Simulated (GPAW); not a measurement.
Computed S K edges (GPAW, LDA, full core hole (charged cell), supercells with 5.5 to 7.4 Å between holes, Gaussian full width 0.9 eV up to 4 eV, rising linearly to 3.5 eV at 25 eV, without spin-orbit coupling) of these absorbers are given in random order:
A. K2S (Fm-3m): 8 K at 3.20 Å (cubic, site symmetry m-3m)
B. NaYS2 (R-3m): 3 Y at 2.74 Å and 3 Na at 2.91 Å (distorted octahedral, site symmetry 3m)
C. WS2 (Tungstenite, R3m): 3 W at 2.42 Å (pyramidal, site symmetry 3m)

Energy from 2455.9 eV of photon energy (total-energy differences plus the lowest empty eigenvalue of the charged cell, less 16.8 eV, the free-atom term for the hole's spin); mean of 1 over the first 20 eV. In the free atom LDA prices this hole about 9 eV below PBE, which is itself good to a few eV.

```tsv
E (eV)	spectrum 1	spectrum 2	spectrum 3
-2.00	0.00	0.00	0.00
-1.25	0.00	0.00	0.00
-0.50	0.00	0.00	0.00
0.25	0.04	0.00	0.00
1.00	0.37	0.01	0.15
1.75	0.72	0.53	0.51
2.50	0.65	3.34	0.67
3.25	1.76	1.94	0.91
4.00	1.20	1.19	1.19
4.75	0.99	1.24	1.55
5.50	1.65	0.50	1.40
6.25	1.92	0.27	1.70
7.00	2.22	0.56	1.76
7.75	1.44	0.73	1.63
8.50	0.62	0.70	1.18
9.25	0.60	0.84	0.95
10.00	0.68	0.97	0.79
10.75	0.64	1.10	0.70
11.50	0.79	1.16	0.74
12.25	0.78	1.19	0.86
13.00	0.61	1.15	0.96
13.75	0.61	1.10	0.89
14.50	0.69	0.98	0.85
15.25	0.76	0.85	0.94
16.00	0.87	0.76	1.02
16.75	1.03	0.69	1.00
17.50	1.21	0.62	0.88
18.25	1.35	0.63	0.75
19.00	1.36	0.74	0.72
19.75	1.25	0.88	0.78
20.50	1.10	0.97	0.87
21.25	0.99	0.99	0.92
22.00	0.96	0.97	0.90
22.75	0.96	0.95	0.86
23.50	0.96	0.94	0.82
24.25	0.93	0.93	0.82
25.00	0.90	0.89	0.89
25.75	0.90	0.84	0.99
26.50	0.93	0.78	1.11
27.25	0.96	0.73	1.19
28.00	0.95	0.72	1.22
28.75	0.91	0.73	1.18
29.50	0.86	0.75	1.09
30.25	0.79	0.77	0.97
31.00	0.73	0.78	0.86
```

Question: Which spectrum belongs to which crystal?

Spectrum 1 is A (rising edge 2457.2 eV, maxima 1.6 eV (0.75), 3.5 eV (1.92) and 6.9 eV (2.24) above its zero). Spectrum 2 is C (rising edge 2457.8 eV, maxima 0.7 eV (3.53) and 2.6 eV (1.26) above its zero). Spectrum 3 is B (rising edge 2457.8 eV, maxima 1.1 eV (0.70), 3.5 eV (1.60) and 6.0 eV (1.77) above its zero). After the best relative shift (up to 4 eV allowed) the most alike pair, NaYS2 (R-3m) and K2S (Fm-3m), differs by 29 % r.m.s., the least alike, WS2 (Tungstenite, R3m) and K2S (Fm-3m), by 60 %. Between 0 and 20 eV on the axis shown, these two part most near 2.6 eV, where WS2 (Tungstenite, R3m) is higher by 2.7. The rising edges span 0.6 eV, lowest for K2S (Fm-3m).

 Lifetime broadening is put in by hand, and intensities beyond about 20 eV depend on it. Meshes are coarse enough for small ripples in K2S (Fm-3m), NaYS2 (R-3m) and WS2 (Tungstenite, R3m). Some cells keep the holes under 6.5 Å apart, so shapes are probably not fully converged. WS2 (Tungstenite, R3m) has several inequivalent sites of the absorber; only the listed one is shown, while a measurement adds them all. The structures are entries of the Crystallography Open Database, used as given.

Wall times in the study that this comes from, which may hold more runs than are used here (GPAW, LDA), on shared hosts:

| run | formula | atoms | k-mesh | cutoff | spectrum's k-mesh | empty bands | core hole | hardware | runs | wall time |
| --- | --- | --- | --- | --- | --- | --- | --- | --- | --- | --- |
| SCF | WS2 | 3 | 9×9×9 | 430 eV | – | – | – | 4 MPI ranks of Arm Neoverse V1 | 1 | 46 s |
| SCF | WS2 | 9 | 4×4×3 | 430 eV | – | – | – | 4 MPI ranks of Arm Neoverse V1 | 5 | 30 to 41 s each |
| core-level spectrum | WS2 | 9 | 4×4×3 | 430 eV | 5×5×4 | 113 | FCH | 4 MPI ranks of Arm Neoverse V1 | 1 | 2.9 min |
| SCF | NaYS2 | 4 | 7×7×7 | 500 eV | – | – | – | 4 MPI ranks of Arm Neoverse V1 | 1 | 73 s |
| SCF | NaYS2 | 12 | 3×3×2 | 500 eV | – | – | – | 4 MPI ranks of Arm Neoverse V1 | 1 | 34 s |
| core-level spectrum | NaYS2 | 12 | 3×3×2 | 500 eV | 3×3×3 | 178 | FCH | 4 MPI ranks of Arm Neoverse V1 | 1 | 3.4 min |
| SCF | K2S | 3 | 6×6×6 | 430 eV | – | – | – | 4 MPI ranks of Arm Neoverse V2 | 1 | 3.9 s |
| SCF | K2S | 12 | 3×3×3 | 430 eV | – | – | – | 4 MPI ranks of Arm Neoverse V2 | 1 | 12 s |
| core-level spectrum | K2S | 12 | 3×3×3 | 430 eV | 3×3×3 | 242 | FCH | 4 MPI ranks of Arm Neoverse V2 | 1 | 96 s |
| SCF | K2S | 12 | 3×3×3 | 300 eV | – | – | – | 4 MPI ranks of Arm Neoverse V2 | 1 | 8 s |

[Logs are printed without paths, hosts, clocks, repeated set-up lines and the standing remarks that a program may print on its own settings, such as how far it seeks lower states.]

[Hosts, paths, dates, database ids (printed as entryN), source tags and the programs' standing remarks are cut or masked in the printed files.]
